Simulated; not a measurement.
**Magnetic state of TlFeSe2 from several starts**

Aim: find out whether TlFeSe2 carries moments, and which collinear order costs least.

Calculated with an electronic-structure code; PBE with U = 4.5 eV on Fe d; plane-wave spin-polarised DFT, collinear, default PAW files, self-consistent single point.

Report form: the programs' logs are mostly left out.

In doubt: warnings of the run leave room for a lower electronic state (step 7), so energies may not be the lowest and differences between runs may mislead; couplings from runs with rigid moments are approximate, which bears on exchange couplings and what follows from them.

## (1) Set-up

It takes space group C2/m (No. 12, monoclinic). The conventional cell has a = 11.973 Å, b = 5.490 Å, c = 7.110 Å, α = 90.00°, β = 118.16°, γ = 90.00°. Tl has 4 Se at 3.24 to 3.35 Å nearest. Fe has 4 Se at 2.34 to 2.36 Å nearest. Nearest to Se lie 2 Fe at 2.34 Å and 1 Tl at 3.24 Å. Nearest to Se lie 2 Fe at 2.36 Å and 3 Tl at 3.25 to 3.35 Å. Farther neighbours and most contacts between anions are not listed.

Coordinates:

```cif
data_structure
_symmetry_space_group_name_H-M 'P 1'
_symmetry_Int_Tables_number 1
_cell_length_a 6.5858
_cell_length_b 6.5858
_cell_length_c 7.1105
_cell_angle_alpha 115.408
_cell_angle_beta 115.408
_cell_angle_gamma 49.266
_cell_volume 206.02
loop_
_atom_site_label
_atom_site_type_symbol
_atom_site_fract_x
_atom_site_fract_y
_atom_site_fract_z
_atom_site_occupancy
Tl1 Tl 0.17520 0.17520 0.63140 1
Tl2 Tl 0.82480 0.82480 0.36860 1
Fe3 Fe 0.75070 0.24930 0.00000 1
Fe4 Fe 0.24930 0.75070 0.00000 1
Se5 Se 0.53570 0.53570 0.28990 1
Se6 Se 0.46430 0.46430 0.71010 1
Se7 Se 0.17830 0.17830 0.09070 1
Se8 Se 0.82170 0.82170 0.90930 1
```

## (2) Start 1: ferro ++

The density is converged from the given moments; the state reached depends on that start.

All moments start parallel, the simplest order.

File input.yaml:

```yaml
crystal:
  lattice:
    - [5.9865, -2.745, 0.0]
    - [5.9865, 2.745, 0.0]
    - [-3.3562435949, 0.0, 6.2685595779]
  atoms:
    - { symbol: Tl, position: [0.1752, 0.1752, 0.6314] }
    - { symbol: Tl, position: [0.8248, 0.8248, 0.3686] }
    - { symbol: Fe, position: [0.7507, 0.2493, 0.0], spin: 4.0 }
    - { symbol: Fe, position: [0.2493, 0.7507, 0.0], spin: 4.0 }
    - { symbol: Se, position: [0.5357, 0.5357, 0.2899] }
    - { symbol: Se, position: [0.4643, 0.4643, 0.7101] }
    - { symbol: Se, position: [0.1783, 0.1783, 0.0907] }
    - { symbol: Se, position: [0.8217, 0.8217, 0.9093] }
magnetization:
  spin_polarized: true
kpoints:
  mp_grid: { grid: [6, 6, 6] }
hamiltonian:
  xc: pbe
  hubbard:
    sites: [{ species: Fe, l: d, u_eff: 4.5 }]
    projectors: ortho-atomic
scf:
  occupations: { method: fermi_dirac, width: 0.02 }
checkpoint:
  write: ground.run
  compress: false
  write_wavefunctions: false
  write_every: 100000
```

Launch:

```
$ dft run input.yaml --threads 4 --pin off --max-ram 8192MiB --backend cpu --events-out ev --progress --plain --runs-dir out
```

Wall time 7.3 min (4 threads of Arm Neoverse V2, shared host); peak memory 5.6 GiB; 29 min of CPU time.

Site moment by atom:

| atom | site moment (μB) |
| --- | --- |
| Tl1 | 0.00 |
| Tl2 | 0.00 |
| Fe3 | 3.02 |
| Fe4 | 3.01 |
| Se5 | -0.10 |
| Se6 | -0.10 |
| Se7 | -0.08 |
| Se8 | -0.08 |

The run ends ferromagnetic, with moments up to 3.02 μB.

## (3) Order 2, typed as antiferro +−

Opposed moments come next; the k mesh has the same density, so that energies compare.

The shells start from the occupation matrices of the lowest run so far, in the hope that the orders share one orbital state.

File input.yaml:

```yaml
crystal:
  lattice:
    - [5.9865, -2.745, 0.0]
    - [5.9865, 2.745, 0.0]
    - [-3.3562435949, 0.0, 6.2685595779]
  atoms:
    - { symbol: Tl, position: [0.1752, 0.1752, 0.6314] }
    - { symbol: Tl, position: [0.8248, 0.8248, 0.3686] }
    - { symbol: Fe, position: [0.7507, 0.2493, 0.0], spin: 4.0 }
    - { symbol: Fe, position: [0.2493, 0.7507, 0.0], spin: -4.0 }
    - { symbol: Se, position: [0.5357, 0.5357, 0.2899] }
    - { symbol: Se, position: [0.4643, 0.4643, 0.7101] }
    - { symbol: Se, position: [0.1783, 0.1783, 0.0907] }
    - { symbol: Se, position: [0.8217, 0.8217, 0.9093] }
magnetization:
  spin_polarized: true
kpoints:
  mp_grid: { grid: [6, 6, 6] }
hamiltonian:
  xc: pbe
  hubbard:
    occupation_matrices:
      a2_more:
        matrix:
          - [0.9734, -0.0172, 0.0, 0.014, 0.0]
          - [-0.0172, 0.9798, 0.0, 0.0152, 0.0]
          - [0.0, 0.0, 0.9664, 0.0, 0.0032]
          - [0.014, 0.0152, 0.0, 0.9693, 0.0]
          - [0.0, 0.0, 0.0032, 0.0, 0.9688]
      a2_less:
        matrix:
          - [0.3332, 0.1481, 0.0, -0.0022, 0.0]
          - [0.1481, 0.2358, 0.0, -0.2284, 0.0]
          - [0.0, 0.0, 0.2015, 0.0, 0.008]
          - [-0.0022, -0.2284, 0.0, 0.7971, 0.0]
          - [0.0, 0.0, 0.008, 0.0, 0.1562]
      a3_more:
        matrix:
          - [0.9625, -0.0216, 0.0, 0.0075, 0.0]
          - [-0.0216, 0.9794, 0.0, 0.0078, 0.0]
          - [0.0, 0.0, 0.9612, 0.0, 0.0005]
          - [0.0075, 0.0078, 0.0, 0.9813, 0.0]
          - [0.0, 0.0, 0.0005, 0.0, 0.9723]
      a3_less:
        matrix:
          - [0.6867, 0.274, 0.0, 0.198, 0.0]
          - [0.274, 0.2376, 0.0, -0.0187, 0.0]
          - [0.0, 0.0, 0.1631, 0.0, -0.0137]
          - [0.198, -0.0187, 0.0, 0.4509, 0.0]
          - [0.0, 0.0, -0.0137, 0.0, 0.1903]
    sites:
      - { site: 2, l: d, u_eff: 4.5, starting_ns: [{ spin: up, occupation_matrix: a2_more }, { spin: down, occupation_matrix: a2_less }] }
      - { site: 3, l: d, u_eff: 4.5, starting_ns: [{ spin: up, occupation_matrix: a3_less }, { spin: down, occupation_matrix: a3_more }] }
    projectors: ortho-atomic
scf:
  occupations: { method: fermi_dirac, width: 0.02 }
  lower_state_search: "off"
checkpoint:
  write: ground.run
  compress: false
  write_wavefunctions: false
  write_every: 100000
```

It took 2.1 min on 4 threads; peak memory 1.9 GiB.

Site moment by atom:

| atom | site moment (μB) |
| --- | --- |
| Tl1 | 0.00 |
| Tl2 | 0.00 |
| Fe3 | 3.32 |
| Fe4 | -3.32 |
| Se5 | 0.00 |
| Se6 | 0.00 |
| Se7 | 0.00 |
| Se8 | 0.00 |

The program warns that the typed orbital occupations were not kept in this run.

The run ends antiferromagnetic, with moments up to 3.32 μB, 63.1 meV an atom below the first run in free energy.

## (4) Start 3: antiferro q=(1/2,1/2,0) +−+−

Wavevectors q are in fractions of the reciprocal vectors of the first cell as typed.

To compare like with like, the orbital state of the lowest run so far is carried over.

This order needs a doubled cell of 16 atoms.

File input.yaml:

```yaml
crystal:
  lattice:
    - [11.973, -5.49, 0.0]
    - [11.973, 0.0, 0.0]
    - [-3.3562435949, 0.0, 6.2685595779]
  atoms:
    - { symbol: Tl, position: [0.0, 0.1752, 0.6314] }
    - { symbol: Tl, position: [0.5, 0.1752, 0.6314] }
    - { symbol: Tl, position: [0.0, 0.8248, 0.3686] }
    - { symbol: Tl, position: [0.5, 0.8248, 0.3686] }
    - { symbol: Fe, position: [0.2507, 0.2493, 0.0], spin: 4.0 }
    - { symbol: Fe, position: [0.7507, 0.2493, 0.0], spin: -4.0 }
    - { symbol: Fe, position: [0.7493, 0.7507, 0.0], spin: 4.0 }
    - { symbol: Fe, position: [0.2493, 0.7507, 0.0], spin: -4.0 }
    - { symbol: Se, position: [0.0, 0.5357, 0.2899] }
    - { symbol: Se, position: [0.5, 0.5357, 0.2899] }
    - { symbol: Se, position: [0.0, 0.4643, 0.7101] }
    - { symbol: Se, position: [0.5, 0.4643, 0.7101] }
    - { symbol: Se, position: [0.0, 0.1783, 0.0907] }
    - { symbol: Se, position: [0.5, 0.1783, 0.0907] }
    - { symbol: Se, position: [0.0, 0.8217, 0.9093] }
    - { symbol: Se, position: [0.5, 0.8217, 0.9093] }
magnetization:
  spin_polarized: true
kpoints:
  mp_grid: { grid: [3, 6, 6] }
hamiltonian:
  xc: pbe
  hubbard:
    occupation_matrices:
      a2_more:
        matrix:
          - [0.9833, -0.0079, 0.0, 0.0003, 0.0]
          - [-0.0079, 0.991, 0.0, 0.0049, 0.0]
          - [0.0, 0.0, 0.9862, 0.0, 0.0003]
          - [0.0003, 0.0049, 0.0, 0.983, 0.0]
          - [0.0, 0.0, 0.0003, 0.0, 0.9872]
      a2_less:
        matrix:
          - [0.3027, 0.1493, 0.0, -0.0884, 0.0]
          - [0.1493, 0.2318, 0.0, -0.0893, 0.0]
          - [0.0, 0.0, 0.4276, 0.0, -0.0178]
          - [-0.0884, -0.0893, 0.0, 0.2071, 0.0]
          - [0.0, 0.0, -0.0178, 0.0, 0.3968]
      a3_more:
        matrix:
          - [0.9833, -0.0079, 0.0, 0.0003, 0.0]
          - [-0.0079, 0.991, 0.0, 0.0049, 0.0]
          - [0.0, 0.0, 0.9862, 0.0, 0.0003]
          - [0.0003, 0.0049, 0.0, 0.983, 0.0]
          - [0.0, 0.0, 0.0003, 0.0, 0.9872]
      a3_less:
        matrix:
          - [0.3027, 0.1493, 0.0, -0.0884, 0.0]
          - [0.1493, 0.2318, 0.0, -0.0893, 0.0]
          - [0.0, 0.0, 0.4276, 0.0, -0.0178]
          - [-0.0884, -0.0893, 0.0, 0.2071, 0.0]
          - [0.0, 0.0, -0.0178, 0.0, 0.3968]
    sites:
      - { site: 4, l: d, u_eff: 4.5, starting_ns: [{ spin: up, occupation_matrix: a2_more }, { spin: down, occupation_matrix: a2_less }] }
      - { site: 5, l: d, u_eff: 4.5, starting_ns: [{ spin: up, occupation_matrix: a2_less }, { spin: down, occupation_matrix: a2_more }] }
      - { site: 6, l: d, u_eff: 4.5, starting_ns: [{ spin: up, occupation_matrix: a3_more }, { spin: down, occupation_matrix: a3_less }] }
      - { site: 7, l: d, u_eff: 4.5, starting_ns: [{ spin: up, occupation_matrix: a3_less }, { spin: down, occupation_matrix: a3_more }] }
    projectors: ortho-atomic
scf:
  occupations: { method: fermi_dirac, width: 0.02 }
  lower_state_search: "off"
checkpoint:
  write: ground.run
  compress: false
  write_wavefunctions: false
  write_every: 100000
```

Elapsed: 2 min, on 4 threads; peak memory 4.1 GiB; 7.8 min of CPU time.

Site moment by atom:

| atom | site moment (μB) |
| --- | --- |
| Tl1 | -0.01 |
| Tl2 | 0.01 |
| Tl3 | -0.01 |
| Tl4 | 0.01 |
| Fe5 | 3.31 |
| Fe6 | -3.31 |
| Fe7 | 3.31 |
| Fe8 | -3.31 |
| Se9 | 0.05 |
| Se10 | -0.05 |
| Se11 | 0.05 |
| Se12 | -0.05 |
| Se13 | -0.08 |
| Se14 | 0.08 |
| Se15 | -0.08 |
| Se16 | 0.08 |

The run ends antiferromagnetic, with moments up to 3.31 μB, 21.6 meV an atom above the first run in free energy.

## (5) Run 4 (antiferro q=(0,1/2,0) +−−+)

A self-consistent run from these starting moments shows which magnetic state they lead to.

The shells start from the occupation matrices of the lowest run so far, in the hope that the orders share one orbital state.

The cell is doubled to 16 atoms to hold this order.

This run holds the same structure in another cell (a 13.172 → 6.586 Å, b 11.973 → 13.172 Å, α 118.2 → 115.4°, γ 24.6 → 49.3°).

File input.yaml:

```yaml
crystal:
  lattice:
    - [5.9865, -2.745, 0.0]
    - [11.973, 5.49, 0.0]
    - [-3.3562435949, 0.0, 6.2685595779]
  atoms:
    - { symbol: Tl, position: [0.1752, 0.0876, 0.6314] }
    - { symbol: Tl, position: [0.1752, 0.5876, 0.6314] }
    - { symbol: Tl, position: [0.8248, 0.4124, 0.3686] }
    - { symbol: Tl, position: [0.8248, 0.9124, 0.3686] }
    - { symbol: Fe, position: [0.7507, 0.12465, 0.0], spin: 4.0 }
    - { symbol: Fe, position: [0.7507, 0.62465, 0.0], spin: -4.0 }
    - { symbol: Fe, position: [0.2493, 0.37535, 0.0], spin: -4.0 }
    - { symbol: Fe, position: [0.2493, 0.87535, 0.0], spin: 4.0 }
    - { symbol: Se, position: [0.5357, 0.26785, 0.2899] }
    - { symbol: Se, position: [0.5357, 0.76785, 0.2899] }
    - { symbol: Se, position: [0.4643, 0.23215, 0.7101] }
    - { symbol: Se, position: [0.4643, 0.73215, 0.7101] }
    - { symbol: Se, position: [0.1783, 0.08915, 0.0907] }
    - { symbol: Se, position: [0.1783, 0.58915, 0.0907] }
    - { symbol: Se, position: [0.8217, 0.41085, 0.9093] }
    - { symbol: Se, position: [0.8217, 0.91085, 0.9093] }
magnetization:
  spin_polarized: true
kpoints:
  mp_grid: { grid: [6, 3, 6] }
hamiltonian:
  xc: pbe
  hubbard:
    occupation_matrices:
      a2_more:
        matrix:
          - [0.9833, -0.0079, 0.0, 0.0003, 0.0]
          - [-0.0079, 0.991, 0.0, 0.0049, 0.0]
          - [0.0, 0.0, 0.9862, 0.0, 0.0003]
          - [0.0003, 0.0049, 0.0, 0.983, 0.0]
          - [0.0, 0.0, 0.0003, 0.0, 0.9872]
      a2_less:
        matrix:
          - [0.3027, 0.1493, 0.0, -0.0884, 0.0]
          - [0.1493, 0.2318, 0.0, -0.0893, 0.0]
          - [0.0, 0.0, 0.4276, 0.0, -0.0178]
          - [-0.0884, -0.0893, 0.0, 0.2071, 0.0]
          - [0.0, 0.0, -0.0178, 0.0, 0.3968]
      a3_more:
        matrix:
          - [0.9833, -0.0079, 0.0, 0.0003, 0.0]
          - [-0.0079, 0.991, 0.0, 0.0049, 0.0]
          - [0.0, 0.0, 0.9862, 0.0, 0.0003]
          - [0.0003, 0.0049, 0.0, 0.983, 0.0]
          - [0.0, 0.0, 0.0003, 0.0, 0.9872]
      a3_less:
        matrix:
          - [0.3027, 0.1493, 0.0, -0.0884, 0.0]
          - [0.1493, 0.2318, 0.0, -0.0893, 0.0]
          - [0.0, 0.0, 0.4276, 0.0, -0.0178]
          - [-0.0884, -0.0893, 0.0, 0.2071, 0.0]
          - [0.0, 0.0, -0.0178, 0.0, 0.3968]
    sites:
      - { site: 4, l: d, u_eff: 4.5, starting_ns: [{ spin: up, occupation_matrix: a2_more }, { spin: down, occupation_matrix: a2_less }] }
      - { site: 5, l: d, u_eff: 4.5, starting_ns: [{ spin: up, occupation_matrix: a2_less }, { spin: down, occupation_matrix: a2_more }] }
      - { site: 6, l: d, u_eff: 4.5, starting_ns: [{ spin: up, occupation_matrix: a3_less }, { spin: down, occupation_matrix: a3_more }] }
      - { site: 7, l: d, u_eff: 4.5, starting_ns: [{ spin: up, occupation_matrix: a3_more }, { spin: down, occupation_matrix: a3_less }] }
    projectors: ortho-atomic
scf:
  occupations: { method: fermi_dirac, width: 0.02 }
  lower_state_search: "off"
checkpoint:
  write: ground.run
  compress: false
  write_wavefunctions: false
  write_every: 100000
```

Run time: 2.8 min. Hardware: 4 threads; peak memory 5.5 GiB; 11 min of CPU time.

The run ends antiferromagnetic, with moments up to 3.37 μB, 10.2 meV an atom above the first run in free energy.

## (6) Run 5 (antiferro q=(1/2,1/2,0) +−−+)

The shells start from the occupation matrices of the lowest run so far, in the hope that the orders share one orbital state.

This order needs a doubled cell of 16 atoms.

input.yaml, the sections that differ from step 5:

```yaml
crystal:
  lattice:
    - [11.973, -5.49, 0.0]
    - [11.973, 0.0, 0.0]
    - [-3.3562435949, 0.0, 6.2685595779]
  atoms:
    - { symbol: Tl, position: [0.0, 0.1752, 0.6314] }
    - { symbol: Tl, position: [0.5, 0.1752, 0.6314] }
    - { symbol: Tl, position: [0.0, 0.8248, 0.3686] }
    - { symbol: Tl, position: [0.5, 0.8248, 0.3686] }
    - { symbol: Fe, position: [0.2507, 0.2493, 0.0], spin: 4.0 }
    - { symbol: Fe, position: [0.7507, 0.2493, 0.0], spin: -4.0 }
    - { symbol: Fe, position: [0.7493, 0.7507, 0.0], spin: -4.0 }
    - { symbol: Fe, position: [0.2493, 0.7507, 0.0], spin: 4.0 }
    - { symbol: Se, position: [0.0, 0.5357, 0.2899] }
    - { symbol: Se, position: [0.5, 0.5357, 0.2899] }
    - { symbol: Se, position: [0.0, 0.4643, 0.7101] }
    - { symbol: Se, position: [0.5, 0.4643, 0.7101] }
    - { symbol: Se, position: [0.0, 0.1783, 0.0907] }
    - { symbol: Se, position: [0.5, 0.1783, 0.0907] }
    - { symbol: Se, position: [0.0, 0.8217, 0.9093] }
    - { symbol: Se, position: [0.5, 0.8217, 0.9093] }
kpoints:
  mp_grid: { grid: [3, 6, 6] }
# magnetization, hamiltonian, scf, checkpoint: as in step 5
```

The job ended after 79 s (4 threads; peak memory 4.1 GiB).

The run ends antiferromagnetic, with moments up to 3.32 μB, 61.1 meV an atom below the first run in free energy.

## (7) Order 6, typed as ferro ++

The same order again, its shells started from the orbital state of the lowest run.

File input.yaml:

```yaml
crystal:
  lattice:
    - [5.9865, -2.745, 0.0]
    - [5.9865, 2.745, 0.0]
    - [-3.3562435949, 0.0, 6.2685595779]
  atoms:
    - { symbol: Tl, position: [0.1752, 0.1752, 0.6314] }
    - { symbol: Tl, position: [0.8248, 0.8248, 0.3686] }
    - { symbol: Fe, position: [0.7507, 0.2493, 0.0], spin: 4.0 }
    - { symbol: Fe, position: [0.2493, 0.7507, 0.0], spin: 4.0 }
    - { symbol: Se, position: [0.5357, 0.5357, 0.2899] }
    - { symbol: Se, position: [0.4643, 0.4643, 0.7101] }
    - { symbol: Se, position: [0.1783, 0.1783, 0.0907] }
    - { symbol: Se, position: [0.8217, 0.8217, 0.9093] }
magnetization:
  spin_polarized: true
kpoints:
  mp_grid: { grid: [6, 6, 6] }
hamiltonian:
  xc: pbe
  hubbard:
    occupation_matrices:
      a2_more:
        matrix:
          - [0.9833, -0.0079, 0.0, 0.0003, 0.0]
          - [-0.0079, 0.991, 0.0, 0.0049, 0.0]
          - [0.0, 0.0, 0.9862, 0.0, 0.0003]
          - [0.0003, 0.0049, 0.0, 0.983, 0.0]
          - [0.0, 0.0, 0.0003, 0.0, 0.9872]
      a2_less:
        matrix:
          - [0.3027, 0.1493, 0.0, -0.0884, 0.0]
          - [0.1493, 0.2318, 0.0, -0.0893, 0.0]
          - [0.0, 0.0, 0.4276, 0.0, -0.0178]
          - [-0.0884, -0.0893, 0.0, 0.2071, 0.0]
          - [0.0, 0.0, -0.0178, 0.0, 0.3968]
      a3_more:
        matrix:
          - [0.9833, -0.0079, 0.0, 0.0003, 0.0]
          - [-0.0079, 0.991, 0.0, 0.0049, 0.0]
          - [0.0, 0.0, 0.9862, 0.0, 0.0003]
          - [0.0003, 0.0049, 0.0, 0.983, 0.0]
          - [0.0, 0.0, 0.0003, 0.0, 0.9872]
      a3_less:
        matrix:
          - [0.3027, 0.1493, 0.0, -0.0884, 0.0]
          - [0.1493, 0.2318, 0.0, -0.0893, 0.0]
          - [0.0, 0.0, 0.4276, 0.0, -0.0178]
          - [-0.0884, -0.0893, 0.0, 0.2071, 0.0]
          - [0.0, 0.0, -0.0178, 0.0, 0.3968]
    sites:
      - { site: 2, l: d, u_eff: 4.5, starting_ns: [{ spin: up, occupation_matrix: a2_more }, { spin: down, occupation_matrix: a2_less }] }
      - { site: 3, l: d, u_eff: 4.5, starting_ns: [{ spin: up, occupation_matrix: a3_more }, { spin: down, occupation_matrix: a3_less }] }
    projectors: ortho-atomic
scf:
  occupations: { method: fermi_dirac, width: 0.02 }
  lower_state_search: "off"
checkpoint:
  write: ground.run
  compress: false
  write_wavefunctions: false
  write_every: 100000
```

Wall time 80 s (4 threads); peak memory 1.9 GiB.

The run ends ferromagnetic, with moments up to 3.21 μB, 41.8 meV an atom above the first run in free energy.

It lies 41.8 meV an atom above the earlier run of this order.

Between step 2 and this run (lower state search off and start orbitals matrices of the lowest run) the value for the largest site moment moves from 3.02 μB to 3.21 μB (+6 %).

## (8) Ranking

Lowest of the starts tried; no proof of the ground state. Ranking, by row:

| typed order | final state | order kept | energy over the lowest (meV an atom) | energy (meV a magnetic atom) | largest moment (μB) | net moment (μB a cell) | atoms |
| --- | --- | --- | --- | --- | --- | --- | --- |
| antiferro +- | antiferromagnetic | yes | 0 | 0 | 3.316 | 0 | 8 |
| antiferro q=(1/2,1/2,0) +--+ | antiferromagnetic | yes | 1.976 | 7.903 | 3.318 | 0 | 16 |
| ferro ++ | ferromagnetic | yes | 63.1 | 252.4 | 3.02 | 6 | 8 |
| antiferro q=(0,1/2,0) +--+ | antiferromagnetic | yes | 73.27 | 293.1 | 3.366 | 0 | 16 |
| antiferro q=(1/2,1/2,0) +-+- | antiferromagnetic | yes | 84.68 | 338.7 | 3.308 | 0 | 16 |

## (9) Do the couplings give these energies?

Couplings from a run on the lowest state (rigid moments), the nearest shells, then any above a tenth of the largest J:

| pair | distance (Å) | mean J (meV) | range within the shell (meV) |
| --- | --- | --- | --- |
| Fe–Fe | 2.74 | -109 | 0 |
| Fe–Fe | 2.75 | -111 | 0 |
| Fe–Fe | 5.49 | 3.31 | 0 |
| Fe–Fe | 5.99 | -0.104 | 0 |
| Fe–Fe | 6.59 | -0.0666 | 0 |
| Fe–Fe | 6.80 | -1.88 | 0 |
| Fe–Fe | 7.11 | -2.11 | 0 |
| Fe–Fe | 7.33 | -0.180 | 0 |

With E = −Σ J e·e over ordered pairs, summed pair by pair out to 11.58 Å, the orders cost (meV a magnetic atom):

| typed order | self-consistent | from the couplings |
| --- | --- | --- |
| antiferro +- | 0.0 | 0.0 |
| antiferro q=(1/2,1/2,0) +--+ | 7.9 | 7.9 |
| ferro ++ | 252.4 | 458.9 |
| antiferro q=(0,1/2,0) +--+ | 293.1 | 234.4 |
| antiferro q=(1/2,1/2,0) +-+- | 338.7 | 442.4 |

## (10) What came out

* lowest state found: antiferromagnetic (typed antiferro +−)
* largest site moment in that state: 3.32 μB
* net moment a cell in that state: 0 μB
* next state: antiferromagnetic, 7.90 meV a magnetic atom higher

What this shows: Of the runs that finished, the antiferromagnetic state from the start «antiferro +−» lies lowest, with moments up to 3.32 μB, 7.9 meV a magnetic atom below the next, another antiferromagnetic state. A coupling run on the lowest state with moments reads a negative rotation (-4.0 meV a cell at q = (0.00, 0.00, -0.50) of its cell, a point of a coarse mesh), so another order, collinear or not, may lie lower; for orders in the ranking the self-consistent energies outweigh this reading. Some runs did not keep the orbital occupations they were started from; how far that moves their energies was not tested. The couplings rank the orders otherwise than the self-consistent runs; why was not tested.

To bear in mind: Only free energies at a smearing of 0.02 eV are compared; with states at the Fermi level the differences shift at zero width. Only 5 distinct collinear end states were compared; further patterns, canted and longer-period orders are not in the ranking. The cell is a database entry; whether it is the phase that this substance takes at low temperature was not checked, so the results belong to this structure alone. The program's own search for lower states was off in the run that this rests on.

[Logs and program files are shortened in this print: banners, set-up blocks, solver, clock and traceback lines can be left out without a mark of their own.]

[Logs are printed without paths, hosts, clocks, repeated set-up lines and the standing remarks that a program may print on its own settings, such as how far it seeks lower states.]

[Hosts, paths, dates, database ids (printed as entryN), source tags and the programs' standing remarks are cut or masked in the printed files.]

[Where a cell is said to come from a database of computed structures, the database is the Materials Project.]
